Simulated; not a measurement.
# Sc2Si2O7 (C2/m): Si_Sc, q = +1, part 2 of 2

Aim: the structure, spin and electronic states of Si_Sc in Sc2Si2O7 (C2/m) with charge +1. The model is a cell of 88 host atoms with 1 Sc taken out and 1 Si put in.

Plane-wave PAW DFT, PBEsol; relaxation and single points of a defect supercell at fixed charge in a uniform background.

So far: The starting structure; Relaxing the atoms, PBEsol.

### Step 3. Single point

Level of this step: plane-wave PAW DFT, PBEsol; single point of a charged defect supercell on the structure relaxed with PBEsol.

The relaxed structure is kept and the sampling changed to a 2×2×2 shifted mesh. This run also reports how far each state near the gap is spread.

The sampling is now a 2×2×2 shifted mesh.

File qp1.point/input.yaml:

```yaml
crystal:
  checkpoint: "../qp1.relax.run"
  host: checkpoint
total_charge: 1
basis:
  ecutwfc: 420
  xc_grid: 2
hamiltonian:
  xc: pbesol
kpoints:
  mp_grid: { grid: [2, 2, 2], shift: [0.5, 0.5, 0.5] }
scf:
  occupations: { method: fermi_dirac, width: 0.01 }
  max_iter: 100
output:
  forces: true
  eigenvalues: true
  charged_corrections:
    epsilon: [[3.73, 0.0, 0.05], [0.0, 3.63, 0.0], [0.05, 0.0, 3.43]]
    static_epsilon: [[12.14, 0.0, -0.56], [0.0, 10.01, 0.0], [-0.56, 0.0, 9.26]]
    defect_position: [0.654838, 0.345162, 0.5]
  eigenstates: { localisation: true }
  populations: true
  band_densities: [{ bands: [v1, v1] }, { bands: [c1, c1] }]
  write_density: true
  write_potential: true
  volumetric_format: npy
checkpoint:
  read: "../qp1.relax.run"
  write: "../qp1.point.run"
  compress: false
  write_wavefunctions: false
  write_every: 100000
```

Command:

```console
$ dft run input.yaml --threads 4 --pin off --max-ram 6594MiB --backend cpu --events-out ev --progress --plain --runs-dir out
```

Numbers of over 12 decimals in the logs are rounded to 6 here.

What it wrote:

```text
[...]
crystal.checkpoint: the structure is that of <dir>, a `relax` run, at its step 8: its result, under pbesol at a charge of 1 e; 88 atoms read, 0 with a starting moment; crystal.structure_sha256 for this input is
[...]
Crystal: 88 atoms, lattice volume = 1007.894 Å³
Basis set: ecut = 420 eV, 19713 PW (Γ), exchange–correlation on 144×144×128 points (8 copies of the dense FFT grid, shifted against one another)
Bands: 372, of which v1, the nominal top of the filled ones, is band 284 counted from 1 (283 counted from 0)
Symmetry: 1 space group operations
[...]
k-points: 4 of 8 (time reversal used)
[...]
Stability of the state it starts from, as read at its close in the unpolarized treatment: not read negative (Ritz values of 1 − χ₀K, real part plus size of imaginary part, from 1.1 to 1.3, by its mixing steps under no symmetry)
[...]
iter 1 solved again at ethr=2.43e-7 eV; its pass at ethr=3.10e-3 eV (dr2=1.38e-3 eV) is discarded
[...]
SCF iter   6: F=-73789.879508 eV  HF=-73789.879508 eV  |F-HF|=1.61e-8  |Δ(HF+E_count)|=   1.31e-7  Δρ=1.26e-6  dr2=1.89e-8  ethr=1.76e-11  ⟨swp⟩=9.2  Hψ=8554  notcnv=0
SCF 1 converged in 6 iterations: F = -73789.879508 eV  dr2 = 1.89e-8
[...]
SCF converged after 6 iterations
Free energy (F): -73789.879508 eV
[...]
Internal energy: -73789.879508 eV  (E = F + TS)
E sigma→0 (E₀):  -73789.879508 eV
Fermi energy:    8.280920 eV
[...]
--- Forces (eV/Å), atoms counted from 1 ---
  atom   1  Sc     0.00273461     0.00827060    -0.00122029
  atom   2  Sc     0.00214178    -0.01047711    -0.00277437
  [... 2 atoms left out ...]
  atom   5  O      0.00232541    -0.00667967     0.00236092
  [... 42 atoms left out ...]
  atom  48  Si     0.00578072     0.00491084    -0.00231124
  [... 3 atoms left out ...]
  atom  52  O      0.00178384    -0.00149125    -0.01174389
  [... 2 atoms left out ...]
  atom  55  O      0.00449093     0.00468030     0.01068767
  atom  56  Si     0.00404256     0.00825404    -0.00416285
  atom  57  Sc     0.00112013     0.00765431     0.00307788
  atom  58  Si    -0.00522490    -0.00018842     0.00267211
  [... 3 atoms left out ...]
  atom  62  O      0.00007023    -0.00613696     0.01587787
  [... 2 atoms left out ...]
  atom  65  O     -0.00690545     0.00638102    -0.01010362
  [... 17 atoms left out ...]
  atom  83  O     -0.00120510    -0.00616885    -0.00284532
  [... 5 atoms left out ...]
  max |Σ_I F_I| component: 1.96e-6 eV/Å
[...]
F Makov-Payne    = n/a  (the rows are of the electrons' constant alone; dft place-levels tells what screens the charge)
[...]
--- Band table (eV) ---
[...]
[... further k-points left out ...]
--- Löwdin populations: 88 sites ---
  site symbol       q [e]
     0     Sc      9.7043
     1     Sc      9.7036
  [... 2 atoms left out ...]
     4      O      6.7608
  [... 42 atoms left out ...]
    47     Si      2.3584
  [... 3 atoms left out ...]
    51      O      6.7272
  [... 2 atoms left out ...]
    54      O      6.7349
    55     Si      2.4018
    56     Sc      9.6755
    57     Si      2.3575
  [... 3 atoms left out ...]
    61      O      6.7270
  [... 2 atoms left out ...]
    64      O      6.7350
  [... 17 atoms left out ...]
    82      O      6.7620
  [... 5 atoms left out ...]
  spilling = 0.008179 (of n_electrons = 568.000000)
--- Band densities, each state counted as filled ---
  window                                       electrons  max residual (eV)  cut levels
  bands: [v1, v1]                               2.000000             2.2e-9           0
  bands: [c1, c1]                               2.000000             1.0e-4           0
```

Elapsed: 1.8 min, on 4 threads of Arm Neoverse V2, shared host; peak memory 3.9 GiB.

The column dr2 measures how far the density is from self-consistency, as an energy; F and HF (Harris–Foulkes) agree once it is small.

Under PBEsol at a 2×2×2 shifted mesh the largest force component on this structure is 0.02 eV/Å.

From eigenstates.tsv, first k-point; energies on the run's zero. The participation number counts the atoms that a state is spread over, of 88; bands count from 0.

| spin | band | energy (eV) | occupation | participation | largest share on | share |
| --- | --- | --- | --- | --- | --- | --- |
| both | 278 | 5.858 | 2.00 | 35.2 | O43 | 0.07 |
| both | 279 | 5.864 | 2.00 | 39.9 | O28 | 0.05 |
| both | 280 | 5.883 | 2.00 | 28.9 | O76 | 0.08 |
| both | 281 | 5.932 | 2.00 | 25.5 | O76 | 0.08 |
| both | 282 | 5.957 | 2.00 | 15.6 | O88 | 0.15 |
| both | 283 | 6.048 | 2.00 | 16.6 | O10 | 0.14 |
| both | 284 | 10.563 | 0.00 | 13.7 | Sc57 | 0.15 |
| both | 285 | 10.649 | 0.00 | 15.7 | Sc24 | 0.13 |
| both | 286 | 10.708 | 0.00 | 16.8 | Sc24 | 0.12 |
| both | 287 | 10.751 | 0.00 | 14.4 | Sc13 | 0.13 |
| both | 288 | 10.835 | 0.00 | 11.0 | Sc57 | 0.22 |

Under PBEsol at the first k-point of a 2×2×2 shifted mesh, the highest filled state is spread over 17 of 88 atoms, and the lowest empty one, 4.51 eV above it, is spread over 14 of 88 atoms.

Löwdin populations of the atoms near the centre, and their excess over far atoms of the same element, which can also hold differences between inequivalent host sites (the log counts sites from 0):

| atom | distance from the centre (Å) | electrons | excess |
| --- | --- | --- | --- |
| Si56 | 0.07 | 2.402 | 0.050 |
| O5 | 1.75 | 6.761 | 0.012 |
| O83 | 1.76 | 6.762 | 0.014 |
| O52 | 1.87 | 6.727 | -0.021 |
| O62 | 1.88 | 6.727 | -0.022 |
| O55 | 1.93 | 6.735 | -0.014 |
| O65 | 1.94 | 6.735 | -0.014 |
| Si48 | 3.17 | 2.358 | 0.006 |

Smooth density of the highest filled band in the ac plane at fractional y = 0.345, through the centre, with atoms of Sc and O and Si within 0.45 Å of it.

Values in Å⁻³, 13 rows by 16 columns, each cell a mean:
```
0.00 0.00 0.00 0.00 0.00 0.00 0.00 0.01 0.00 0.00 0.00 0.00 0.00 0.00 0.00 0.00
0.00 0.00 0.00 0.00 0.00 0.00 0.00 0.01 0.00 0.00 0.00 0.00 0.00 0.00 0.00 0.00
0.00 0.00 0.00 0.00 0.00 0.00 0.00 0.00 0.00 0.00 0.00 0.00 0.00 0.00 0.00 0.00
0.00 0.00 0.00 0.00 0.00 0.01 0.00 0.00 0.00 0.00 0.00 0.00 0.00 0.00 0.00 0.00
0.00 0.00 0.00 0.00 0.01 0.06 0.01 0.00 0.00 0.00 0.00 0.00 0.00 0.01 0.00 0.00
0.00 0.00 0.00 0.00 0.00 0.01 0.00 0.00 0.00 0.00 0.00 0.00 0.00 0.00 0.00 0.00
0.00 0.00 0.00 0.00 0.00 0.00 0.00 0.00 0.00 0.00 0.00 0.00 0.00 0.00 0.00 0.00
0.00 0.00 0.00 0.00 0.00 0.00 0.00 0.00 0.00 0.00 0.00 0.00 0.00 0.00 0.00 0.00
0.00 0.00 0.00 0.00 0.00 0.00 0.00 0.00 0.00 0.00 0.00 0.00 0.00 0.00 0.00 0.00
0.00 0.00 0.00 0.00 0.00 0.00 0.00 0.00 0.00 0.00 0.00 0.00 0.00 0.00 0.00 0.00
0.00 0.00 0.00 0.00 0.01 0.08 0.02 0.00 0.00 0.00 0.00 0.00 0.00 0.00 0.00 0.00
0.00 0.00 0.00 0.00 0.02 0.13 0.02 0.00 0.00 0.00 0.00 0.00 0.00 0.00 0.00 0.00
0.00 0.00 0.00 0.00 0.01 0.01 0.00 0.00 0.00 0.00 0.00 0.00 0.00 0.00 0.00 0.00
```
Columns run along a (10.7 Å), rows up along c (9.4 Å). Atoms in or near the plane, at fractional coordinates: Sc at (0.15, 0.01), O at (0.50, 0.40), Sc at (0.16, 0.50), Si at (0.38, 0.80), O at (0.46, 0.90), O at (0.30, 0.64), Sc at (0.65, 0.00), Si at (0.88, 0.30), O at (0.96, 0.40), O at (0.80, 0.14), Si at (0.66, 0.50), Si at (0.88, 0.79), O at (0.79, 0.63).

Smooth density of the lowest empty band in the ac plane at fractional y = 0.345, through the centre, with atoms of Sc and O and Si within 0.45 Å of it.

Ten steps, logarithmic in the rise over the least value, from '_' (0.00 Å⁻³) to '@' (0.11 Å⁻³), each cell a mean:
```
..::--++##++==--....______________..==**++--::..____________
..__..==**==..______________..____..==**==..________________
____..--==--..____________________..--==--..________________
____..::::::..____....____________..::::..__________________
____........______::::..____________....____________________
______......____..::--::..______________________..__________
____....::::..__..--==::..____________________......________
____..::--==--::..::--..______________________..::..________
____..--++**++==--::..__________________....____..__________
____..==##%%##==::::..________________..::::::::..__________
__..::--%%@@##::..____________________..::--::..____________
..::++##@@@@##++::..____________________..::::..____________
..::==**@@@@**==::....______________......::..____....______
......**@@%%==________________....__..::::..______....____..
____--++##**==..______________::..____....________....______
__..::======--..______..________________________....________
__..::::--::..______....________________________....________
____....::....______....________________________......______
______........______....________________________..::..______
______..::::::..______________________........__..::________
______..--==--....__________________..::----::..____________
______::++**==..____________________..==++==::..____________
....::--**##--..__________________..::++**--________________
..--++**####**==::..____________..--++****++--..____________
```
Columns run along a (10.7 Å), rows up along c (9.4 Å). Atoms in or near the plane, at fractional coordinates: Sc at (0.15, 0.01), O at (0.50, 0.40), Sc at (0.16, 0.50), Si at (0.38, 0.80), O at (0.46, 0.90), O at (0.30, 0.64), Sc at (0.65, 0.00), Si at (0.88, 0.30), O at (0.96, 0.40), O at (0.80, 0.14), Si at (0.66, 0.50), Si at (0.88, 0.79), O at (0.79, 0.63).

Valence density in the ac plane at fractional y = 0.345, through the centre, with atoms of Sc and O and Si within 0.45 Å of it. It is the smooth field of the valence electrons, not physical close to the nuclei.

Ten even steps from '_' (0.0 e/Å³) to '@' (7.0 e/Å³), each cell a mean:
```
____..==%%**::______________....__..++%%##--________________
..____..::..______________::==::..__..::::______________::--
::______________________..--==::______________________..--==
..______________________......________________________..::::
____________________________________________________________
____________________________________________________________
__________________......________________________....________
________________..----..______________________::--::..______
________________::==--..____________________..==**--..______
__________..____......______________________..::--..________
______..++**--______________________________________________
______==@@@@++..____________________________________________
..__..==%%##--______________..::....______________________..
::____..::::______________..==**==..__________________..::==
::________________________..++##==..__________________..--==
__________________________..::--..____________________..::..
____________________________________________________________
____________________________________________________________
__________________......________________________......______
________________..----..______________________::==--..______
________________..----..______________________::++--..______
________....______....__________________..____..::..________
______::****--______________________::++++::________________
____..**@@@@==____________________..++@@@@==________________
```
Columns run along a (10.7 Å), rows up along c (9.4 Å). Atoms in or near the plane, at fractional coordinates: Sc at (0.15, 0.01), O at (0.50, 0.40), Sc at (0.16, 0.50), Si at (0.38, 0.80), O at (0.46, 0.90), O at (0.30, 0.64), Sc at (0.65, 0.00), Si at (0.88, 0.30), O at (0.96, 0.40), O at (0.80, 0.14), Si at (0.66, 0.50), Si at (0.88, 0.79), O at (0.79, 0.63).

From the caveats of place-levels on the PBEsol run of this state at a 2×2×2 shifted mesh, each cut to its opening words:

- charge +1: how wide its charge is, is not read beside other atoms or cores, and a band state would take no correction
- charge +1: its displacements don't fall off away from the defect: farther atoms stand 0.081 Å off the host's places

### Step 4. Outcome

```
charge                                                                 : +1
total moment                                                           : none, the run has no spin polarisation
energy gained in the first finished relaxation of this state as set up : 5.26 eV, from the randomly displaced start
largest displacement from the ideal sites                              : 0.44 Å
neighbours of Si56                                                     : O 1.80, O 1.80, O 1.86, O 1.87, O 1.88, O 1.88 Å
correction by place-levels, image charge and alignment (PBEsol)        : 0.04 eV
move of Si56 off its site                                              : 0.07 Å
highest filled state at the first k-point                              : spread over 17 of 88 atoms
lowest empty state at the first k-point                                : 4.51 eV above it, spread over 14 of 88 atoms
```

In words: At charge +1 the cell relaxes by 5.26 eV from its start (a figure that depends in part on that start) in its first finished relaxation; after the last one (PBEsol) atoms stand up to 0.44 Å from the ideal sites; at the first k-point the highest filled state is spread over 17 of 88 atoms and the lowest empty one lies 4.51 eV above it. place-levels (PBEsol) holds charge +1 at 0 μB, and puts (+1/0) at 4.39 eV above the valence top, with a gap of 4.43 eV. The energy fell by 5.261 eV from the randomly displaced start; against the sites as typed, O31 ends farthest off, by 0.44 Å, once the mean shift is taken out. What this leaves open: PBEsol makes the gap too small and tends to spread out bound carriers.

[Logs are printed without paths, hosts, clocks, repeated set-up lines and the standing remarks that a program may print on its own settings, such as how far it seeks lower states.]

[Hosts, paths, dates, database ids (printed as entryN), source tags and the programs' standing remarks are cut or masked in the printed files.]

[A defect's name tells the site on which it was built; relaxed atoms can leave that site.]

[For some hosts the program warned that the k-mesh of the response run may be too coarse for force constants and the static dielectric constant; such warnings are not shown here.]
